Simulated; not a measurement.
**Cd_i (6-fold void) (+2) in a 42-atom cell of Na2CdCl4 (Pbam)**

Wanted: the geometry of Cd_i (6-fold void) at charge +2 in Na2CdCl4 (Pbam), and the states that it brings. We take a cell of 42 host atoms with 1 Cd put in.

Method: plane-wave PAW DFT, PBEsol and r2SCAN; relaxation and single points of a defect supercell at fixed charge in a uniform background.

## 1. Starting point

The cell holds 43 atoms: 12 Na, 7 Cd and 24 Cl. Cell: a = 6.983 Å, b = 11.869 Å, c = 11.749 Å, α = 90.0°, β = 90.0°, γ = 90.0°. It derives from Na2CdCl4 (space group Pbam). Nearest the centre at fractional (0.484, 0.032, 0.667): Cd43 at 0.00 Å, Na31 at 2.70 Å, Na17 at 2.70 Å, Cl41 at 2.72 Å, Cl27 at 2.72 Å, Cl42 at 2.72 Å, Cl28 at 2.72 Å, Cl37 at 3.23 Å. The cell carries charge +2.

As a file:

```xyz
43
Lattice="6.9828 0.0000 0.0000 0.0000 11.8686 0.0000 0.0000 0.0000 11.7495" Properties=species:S:1:pos:R:3 pbc="T T T"
Na    0.6213    8.1039    1.9582
Na    6.3615    3.7647    1.9582
Na    2.8701    2.1696    1.9582
Na    4.1127    9.6990    1.9582
Cd    3.4914    5.9343    0.0000
Cd    0.0000    0.0000    0.0000
Cl    5.2065    6.4554    1.9582
Cl    1.7763    5.4132    1.9582
Cl    0.8727    2.4190    0.0000
Cl    6.1101    9.4496    0.0000
Cl    4.3642    3.5153    0.0000
Cl    2.6187    8.3533    0.0000
Cl    1.7151   11.3476    1.9582
Cl    5.2677    0.5211    1.9582
Na    0.6213    8.1039    5.8747
Na    6.3615    3.7647    5.8747
Na    2.8701    2.1696    5.8747
Na    4.1127    9.6990    5.8747
Cd    3.4914    5.9343    3.9165
Cd    0.0000    0.0000    3.9165
Cl    5.2065    6.4554    5.8747
Cl    1.7763    5.4132    5.8747
Cl    0.8727    2.4190    3.9165
Cl    6.1101    9.4496    3.9165
Cl    4.3642    3.5153    3.9165
Cl    2.6187    8.3533    3.9165
Cl    1.7151   11.3476    5.8747
Cl    5.2677    0.5211    5.8747
Na    0.6213    8.1039    9.7912
Na    6.3615    3.7647    9.7912
Na    2.8701    2.1696    9.7912
Na    4.1127    9.6990    9.7912
Cd    3.4914    5.9343    7.8330
Cd    0.0000    0.0000    7.8330
Cl    5.2065    6.4554    9.7912
Cl    1.7763    5.4132    9.7912
Cl    0.8727    2.4190    7.8330
Cl    6.1101    9.4496    7.8330
Cl    4.3642    3.5153    7.8330
Cl    2.6187    8.3533    7.8330
Cl    1.7151   11.3476    9.7912
Cl    5.2677    0.5211    9.7912
Cd    3.3798    0.3752    7.8330
```

Known beforehand: the electronic dielectric constant, (2.92, 3.06, 3.11), and the static one, (7.21, 10.01, 7.47), computed on the host (DFPT, PBEsol).

The cell's shortest repeat is 7.0 Å.

## 2. Relaxation, PBEsol

Random displacements of about 0.08 Å break the site symmetry at the start, so that the relaxation can reach a distorted minimum if there is one. Forces are taken at one point at (¼, ¼, ¼). The cell holds 2 electrons fewer than the neutral one, with a uniform background that keeps it neutral on the whole.

Contents of qp2.relax/input.yaml:

```yaml
crystal:
  lattice:
    - [6.98281772, 0.0, 0.0]
    - [0.0, 11.86862036, 0.0]
    - [0.0, 0.0, 3.91648983]
  atoms:
    - { symbol: Na, position: [0.08897747, 0.68280317, 0.5] }
    - { symbol: Na, position: [0.91102253, 0.31719683, 0.5] }
    - { symbol: Na, position: [0.41102253, 0.18280317, 0.5] }
    - { symbol: Na, position: [0.58897747, 0.81719683, 0.5] }
    - { symbol: Cd, position: [0.5, 0.5, 0.0] }
    - { symbol: Cd, position: [0.0, 0.0, 0.0] }
    - { symbol: Cl, position: [0.74561492, 0.54390282, 0.5] }
    - { symbol: Cl, position: [0.25438508, 0.45609718, 0.5] }
    - { symbol: Cl, position: [0.12498427, 0.20381616, 0.0] }
    - { symbol: Cl, position: [0.87501573, 0.79618384, 0.0] }
    - { symbol: Cl, position: [0.62498427, 0.29618384, 0.0] }
    - { symbol: Cl, position: [0.37501573, 0.70381616, 0.0] }
    - { symbol: Cl, position: [0.24561492, 0.95609718, 0.5] }
    - { symbol: Cl, position: [0.75438508, 0.04390282, 0.5] }
  supercell: [1, 1, 3]
  defects:
    - { interstitial: { symbol: Cd, position: [0.484014, 0.031612, 0.666667] } }
total_charge: 2
basis:
  ecutwfc: 420
  xc_grid: 2
hamiltonian:
  xc: pbesol
kpoints:
  mp_grid: { grid: [1, 1, 1], shift: [0.25, 0.25, 0.25] }
scf:
  occupations: { method: fixed }
  max_iter: 80
output:
  forces: true
  charged_corrections: { epsilon: [2.92, 3.06, 3.11], static_epsilon: [7.21, 10.01, 7.47] }
relax:
  f_tol: 0.02
  max_steps: 80
  random_displacement: { amplitude: 0.08, seed: 299 }
checkpoint:
  write: "../qp2.relax.run"
  compress: false
  write_wavefunctions: true
  write_every: 100000
```

On the command line:

```
> dft run input.yaml --threads 4 --pin off --max-ram 6594MiB --backend cpu --events-out ev --progress --plain --runs-dir out
```

Numbers of over 12 decimals in the logs are rounded to 6 here.

Log:

```text
[... repeated set-up lines and file paths are left out, and long positions are rounded to six places ...]
Engine: dft, aarch64-unknown-linux-gnu
Pseudopotentials: kind: paw
Pseudopotential: Na, paw, valence charge 9, recommended cutoff 420 eV (normal), Na.paw
Pseudopotential: Cd, paw, valence charge 20, recommended cutoff 420 eV (normal), Cd.paw
Pseudopotential: Cl, paw, valence charge 7, recommended cutoff 420 eV (normal), Cl.paw
Functional definition: PBEsol
  exchange = pbesol_x
  correlation = pbesol_c
Crystal: 43 atoms, lattice volume = 973.754 Å³
Basis set: ecut = 420 eV, 19019 PW (Γ), exchange–correlation on 96×160×160 points (8 copies of the dense FFT grid, shifted against one another)
Bands: 250, of which v1, the nominal top of the filled ones, is band 207 counted from 1 (206 counted from 0)
Symmetry: 1 space group operations
k-points: 1
Non-local potential: Na, projectors of the file, l = 0: 3, l = 1: 2, l = 2: 1
Non-local potential: Cd, projectors of the file, l = 0: 3, l = 1: 2, l = 2: 2, l = 3: 1
Non-local potential: Cl, projectors of the file, l = 0: 2, l = 1: 2, l = 2: 2
PAW form: soft (Blöchl's): semilocal exchange-correlation on the pseudo side does not see the compensation charge
PAW frozen core: Na, regenerated for the run's functional, and the local potential with it (the file was generated under x = pbe(κ = 0.804, μ = 0.219515), c = pbe(β = 0.066725))
PAW frozen core: Cd, regenerated for the run's functional, and the local potential with it (the file was generated under x = pbe(κ = 0.804, μ = 0.219515), c = pbe(β = 0.066725))
PAW frozen core: Cl, regenerated for the run's functional, and the local potential with it (the file was generated under x = pbe(κ = 0.804, μ = 0.219515), c = pbe(β = 0.066725))
PAW one-centre angular grid: Na, 110 points (default); XC on 64 Gauss nodes
PAW one-centre angular grid: Cd, 590 points (default); XC on 64 Gauss nodes
PAW one-centre angular grid: Cl, 110 points (default); XC on 64 Gauss nodes
Initial density: superposition of atomic densities (neutral atoms scaled as one to the charged cell's electrons: chi_scale 0, normalization atom), corrected by the library's trained network
Initial wavefunctions: pseudopotential atomic-orbital guess
Functional: x = pbesol(κ = 0.804, μ = 0.123457), c = pbesol(β = 0.046)
SCF iter   1: F=—  HF=-100529.917125 eV  |F-HF|=—  |Δ(HF+E_count)|=         —  Δρ=1.38e-2  dr2=3.13e0  ethr=1.77e-3  ⟨swp⟩=5.0  Hψ=738  notcnv=0  defer=39
preconditioner: auto → Resta (q_TF=auto, 2.366 Å⁻¹)  ε∞=2.9  [insulator: Δε(μ)=2.085 eV  Ē_g=15.934 eV  n_scr=216 (ndim 8)  ℏωp=21.7 eV  f_vac=0.078  ε∞_Penn≈2.9]
SCF iter   2: F=—  HF=-100528.911113 eV  |F-HF|=—  |Δ(HF+E_count)|=    1.01e0  Δρ=4.01e-3  dr2=3.76e-1  ethr=7.56e-4  ⟨swp⟩=3.0  Hψ=382  notcnv=0  defer=41
SCF iter   3: F=—  HF=-100528.784667 eV  |F-HF|=—  |Δ(HF+E_count)|=   1.26e-1  Δρ=1.69e-3  dr2=5.60e-2  ethr=9.09e-5  ⟨swp⟩=3.0  Hψ=349  notcnv=0  defer=41
SCF iter   4: F=—  HF=-100528.766692 eV  |F-HF|=—  |Δ(HF+E_count)|=   1.80e-2  Δρ=4.82e-4  dr2=2.79e-3  ethr=1.35e-5  ⟨swp⟩=3.0  Hψ=515  notcnv=0  defer=41
SCF iter   5: F=—  HF=-100528.766372 eV  |F-HF|=—  |Δ(HF+E_count)|=   3.21e-4  Δρ=1.53e-4  dr2=2.57e-4  ethr=6.75e-7  ⟨swp⟩=2.0  Hψ=413  notcnv=0  defer=41
SCF iter   6: F=—  HF=-100528.766481 eV  |F-HF|=—  |Δ(HF+E_count)|=   1.09e-4  Δρ=3.63e-5  dr2=1.88e-5  ethr=6.20e-8  ⟨swp⟩=2.0  Hψ=407  notcnv=0  defer=41
SCF iter   7: F=-100528.766509 eV  HF=-100528.766507 eV  |F-HF|=1.43e-6  |Δ(HF+E_count)|=   2.63e-5  Δρ=1.57e-5  dr2=4.04e-6  ethr=2.42e-9  ⟨swp⟩=4.0  Hψ=717  notcnv=0
SCF 1 converged in 7 iterations: F = -100528.766509 eV  dr2 = 4.04e-6
  greatest PAW one-centre occupation: 1.000 electrons in one spin orbital (limit 2), on the Cd atom at site 42 (counted from 0), in its partial waves of l = 0
relax step   1: F+E_penalty+E_count = -100528.76650850 eV  Δ(F+E_penalty+E_count) = +0.000e0 eV  max|allowed force component| = 1.415e0 eV/Å  Δτ_max = 0.0000 Å  (7 SCF iters, dr2 threshold 1.00e-5 eV, accepted)
[... the SCF cycles and remarks between the steps are left out from here to the last step ...]
relax step   2: F+E_penalty+E_count = -100530.16428064 eV  Δ(F+E_penalty+E_count) = -1.398e0 eV  max|allowed force component| = 7.852e-1 eV/Å  Δτ_max = 0.1924 Å  (5 SCF iters, dr2 threshold 1.00e-4 eV, accepted)
relax step   3: F+E_penalty+E_count = -100530.70273786 eV  Δ(F+E_penalty+E_count) = -5.385e-1 eV  max|allowed force component| = 3.644e-1 eV/Å  Δτ_max = 0.1949 Å  (6 SCF iters, dr2 threshold 3.85e-5 eV, accepted)
relax step   4: F+E_penalty+E_count = -100530.90068770 eV  Δ(F+E_penalty+E_count) = -1.979e-1 eV  max|allowed force component| = 1.168e-1 eV/Å  Δτ_max = 0.1948 Å  (6 SCF iters, dr2 threshold 2.86e-5 eV, accepted)
relax step   5: F+E_penalty+E_count = -100530.94847681 eV  Δ(F+E_penalty+E_count) = -4.779e-2 eV  max|allowed force component| = 1.025e-1 eV/Å  Δτ_max = 0.1459 Å  (7 SCF iters, dr2 threshold 1.40e-6 eV, accepted)
relax step   6: F+E_penalty+E_count = -100530.96695549 eV  Δ(F+E_penalty+E_count) = -1.848e-2 eV  max|allowed force component| = 7.836e-2 eV/Å  Δτ_max = 0.1030 Å  (7 SCF iters, dr2 threshold 1.08e-6 eV, accepted)
relax step   7: F+E_penalty+E_count = -100531.00230950 eV  Δ(F+E_penalty+E_count) = -3.535e-2 eV  max|allowed force component| = 1.299e-1 eV/Å  Δτ_max = 0.2000 Å  (7 SCF iters, dr2 threshold 3.59e-6 eV, accepted)
relax step   8: F+E_penalty+E_count = -100531.01966045 eV  Δ(F+E_penalty+E_count) = -1.735e-2 eV  max|allowed force component| = 6.963e-2 eV/Å  Δτ_max = 0.0607 Å  (5 SCF iters, dr2 threshold 9.85e-6 eV, accepted)
relax step   9: F+E_penalty+E_count = -100531.02755108 eV  Δ(F+E_penalty+E_count) = -7.891e-3 eV  max|allowed force component| = 6.263e-2 eV/Å  Δτ_max = 0.0778 Å  (7 SCF iters, dr2 threshold 1.39e-6 eV, accepted)
relax step  10: F+E_penalty+E_count = -100531.03015442 eV  Δ(F+E_penalty+E_count) = -2.603e-3 eV  max|allowed force component| = 4.486e-2 eV/Å  Δτ_max = 0.0313 Å  (6 SCF iters, dr2 threshold 1.13e-6 eV, accepted)
relax step  11: F+E_penalty+E_count = -100531.03127546 eV  Δ(F+E_penalty+E_count) = -1.121e-3 eV  max|allowed force component| = 3.294e-2 eV/Å  Δτ_max = 0.0195 Å  (5 SCF iters, dr2 threshold 1.03e-6 eV, accepted)
relax step  12: F+E_penalty+E_count = -100531.03214217 eV  Δ(F+E_penalty+E_count) = -8.667e-4 eV  max|allowed force component| = 3.687e-3 eV/Å  Δτ_max = 0.0079 Å  (5 SCF iters, dr2 threshold 5.57e-7 eV, accepted)
iter 1 solved again at ethr=2.58e-11 eV; its pass at ethr=3.10e-3 eV (dr2=1.07e-7 eV) is discarded
SCF iter   1: F=—  HF=-100531.032169 eV  |F-HF|=—  |Δ(HF+E_count)|=         —  Δρ=3.34e-6  dr2=1.07e-7  ethr=2.58e-11  ⟨swp⟩=1.0  Hψ=646  notcnv=0  defer=36
SCF iter   2: F=-100531.032142 eV  HF=-100531.032142 eV  |F-HF|=2.89e-8  |Δ(HF+E_count)|=   2.65e-5  Δρ=1.68e-6  dr2=3.57e-8  ethr=2.42e-11  ⟨swp⟩=2.0  Hψ=837  notcnv=0
SCF 13 converged in 2 iterations: F = -100531.032142 eV  dr2 = 3.57e-8
relax step  13: F+E_penalty+E_count = -100531.03214219 eV  Δ(F+E_penalty+E_count) = -2.280e-8 eV  max|allowed force component| = 3.690e-3 eV/Å  Δτ_max = 0.0000 Å  (2 SCF iters, accepted)
NSCF: frozen V_eff on 1 k-points
the band table was solved once a step of the walk had ended and its energy, with any forces and stress, was formed, with the checks that follow a solve (1075 applications of the Hamiltonian). They found nothing against the state; [...]
SCF converged after 2 iterations
Free energy (F): -100531.032142 eV
Harris-Foulkes:  -100531.032142 eV  (|F-HF|=2.89e-8)
Internal energy: -100531.032142 eV  (E = F + TS)
E sigma→0 (E₀):  -100531.032142 eV
Fermi energy:    3.097728 eV
--- Per-component energies (eV) ---
  E_band       = -6636.877825
  E_kinetic    = 8836.601581
  E_local      = -52405.118176  (includes V_loc(G=0)·N_el)
  E_nonlocal   = 2352.233755
  E_hartree    = 21907.642282
  E_xc         = -4217.739975
  E_vxc        = -5037.111455  (∫ρ·V_xc dr)
  E_paw        = -46552.903818  (= ΣΔE_a)
  E_vpaw       = -4198.770737  (= ΣTr[D̂ρ^β])
  E_aug_tail   = 0.002067  (compensation charges beyond the density's cutoff)
  E_ewald      = -30456.682272
  E_core_change = 4.932414  (= ΣΔE_core)
  E_smearing   = -0.000000  (= −TS)
  E_closure    = 0.000000  (closes the sum)
  E_deformation_potential = 22.339442  (in the stress; not in F)
  Σ components = -100531.032142   (vs F -100531.032142, Δ=0.00e0)
--- Forces (eV/Å), atoms counted from 1 ---
  atom   1  Na     0.00074122     0.00110058     0.00019004
  atom   2  Na     0.00079943    -0.00144386     0.00029954
  [... 14 atoms left out ...]
  atom  17  Na     0.00034105     0.00243334    -0.00077919
  [... 9 atoms left out ...]
  atom  27  Cl    -0.00024385     0.00136650     0.00074233
  atom  28  Cl     0.00186494    -0.00013352    -0.00173990
  [... 2 atoms left out ...]
  atom  31  Na     0.00065824     0.00237158     0.00038402
  atom  32  Na     0.00063281    -0.00104426    -0.00245472
  [... 4 atoms left out ...]
  atom  37  Cl    -0.00127245    -0.00120894     0.00009175
  [... 1 atom left out ...]
  atom  39  Cl     0.00213738    -0.00161022    -0.00020554
  [... 1 atom left out ...]
  atom  41  Cl    -0.00318722     0.00095613     0.00043692
  atom  42  Cl     0.00225812     0.00035380     0.00103662
  atom  43  Cd    -0.00139919    -0.00107896    -0.00202731
  max |Σ_I F_I| component: 1.67e-4 eV/Å
--- Charged-cell corrections in eV (Makov–Payne, q = +2.000 e, ε = [7.210, 10.010, 7.470]) ---
  F (periodic)     = -100531.032142  (uncorrected; the corrections below are reported, never added to it)
  E_corr1          = +0.940219  (monopole, q²α_M/2ε̄L, of the cell on which ε is isotropic)
  F Makov-Payne    = -100530.091923  (F + E_corr1; no measured alignment; for a localised charge, not one spread in a band: unchecked)
  no potential alignment in this run, which stands beside a crystal: run the host's input off dft write-host-input, and read the two finished runs by dft place-levels (neither reads a slab, a wire or a sheet, whose cell leaves a vacuum)
--- Band table (eV) ---
  k-point 0: bands = ["-97.6601", "-96.9833", "-96.9796", "-96.9574", [... 242 left out ...] "12.1126", "12.2212", "12.2967", "12.3714"]
--- Relaxed structure (13 steps of the walk, 13 accepted, 0 SCFs on fresh bases) ---
  F+E_penalty+E_count = -100531.03214219 eV   max|allowed force component| = 3.690e-3 eV/Å
  atoms:
    - { symbol: Na, position: [0.097321, 0.679734, 0.167551] }
    - { symbol: Na, position: [0.902268, 0.331520, 0.167559] }
    [... 14 atoms left out ...]
    - { symbol: Na, position: [0.357954, 0.231239, 0.484177] }
    [... 9 atoms left out ...]
    - { symbol: Cl, position: [0.307678, 0.978034, 0.513407] }
    - { symbol: Cl, position: [0.781887, 0.038654, 0.507544] }
    [... 2 atoms left out ...]
    - { symbol: Na, position: [0.357692, 0.231174, 0.850882] }
    - { symbol: Na, position: [0.608507, 0.789444, 0.836650] }
    [... 4 atoms left out ...]
    - { symbol: Cl, position: [0.109346, 0.206662, 0.667416] }
    [... 1 atom left out ...]
    - { symbol: Cl, position: [0.597138, 0.270164, 0.667561] }
    [... 1 atom left out ...]
    - { symbol: Cl, position: [0.308712, 0.978362, 0.821328] }
    - { symbol: Cl, position: [0.782704, 0.039052, 0.827647] }
    - { symbol: Cd, position: [0.534120, 0.053735, 0.667476] }
```

It took 98 s on 4 threads of Arm Neoverse V2, shared host; peak memory 1.6 GiB.

Relaxation path:

| step | energy less that of the first step (eV) | largest force component (eV/Å) |
| --- | --- | --- |
| 1 | 0.0000 | 1.4152 |
| 2 | -1.3978 | 0.7852 |
| 3 | -1.9362 | 0.3644 |
| 4 | -2.1342 | 0.1168 |
| 5 | -2.1820 | 0.1025 |
| 6 | -2.2004 | 0.0784 |
| 7 | -2.2358 | 0.1299 |
| 8 | -2.2532 | 0.0696 |
| 9 | -2.2610 | 0.0626 |
| 10 | -2.2636 | 0.0449 |
| 11 | -2.2648 | 0.0329 |
| 12 | -2.2656 | 0.0037 |
| 13 | -2.2656 | 0.0037 |

The atoms that moved most (Å, from the sites as typed, ahead of the random displacement, the mean shift of all atoms taken out):

| atom | dx | dy | dz | length |
| --- | --- | --- | --- | --- |
| Na17 | -0.373 | 0.576 | -0.197 | 0.714 |
| Na31 | -0.375 | 0.575 | 0.195 | 0.714 |
| Cl41 | 0.438 | 0.265 | -0.152 | 0.534 |
| Cl27 | 0.431 | 0.261 | 0.147 | 0.525 |
| Cd43 | 0.348 | 0.264 | -0.001 | 0.436 |
| Cl39 | -0.197 | -0.308 | 0.000 | 0.365 |
| Na18 | 0.135 | -0.330 | -0.028 | 0.358 |
| Na32 | 0.134 | -0.328 | 0.028 | 0.356 |

The largest force component ends at 0.0037 eV/Å, within the tolerance of 0.02 eV/Å. The energy fell by 2.27 eV, counted from the randomly displaced start.

Neighbours of Cd43 at the end:

| atom | distance (Å) |
| --- | --- |
| Cl41 | 2.558 |
| Cl28 | 2.561 |
| Cl27 | 2.566 |
| Cl42 | 2.566 |
| Cl39 | 2.606 |
| Na17 | 3.254 |
| Na31 | 3.255 |
| Cl37 | 3.477 |

(Continued in part 2 of 2.)

[Logs are printed without paths, hosts, clocks, repeated set-up lines and the standing remarks that a program may print on its own settings, such as how far it seeks lower states.]

[Hosts, paths, dates, database ids (printed as entryN), source tags and the programs' standing remarks are cut or masked in the printed files.]

[A defect's name tells the site on which it was built; relaxed atoms can leave that site.]

[For some hosts the program warned that the k-mesh of the response run may be too coarse for force constants and the static dielectric constant; such warnings are not shown here.]
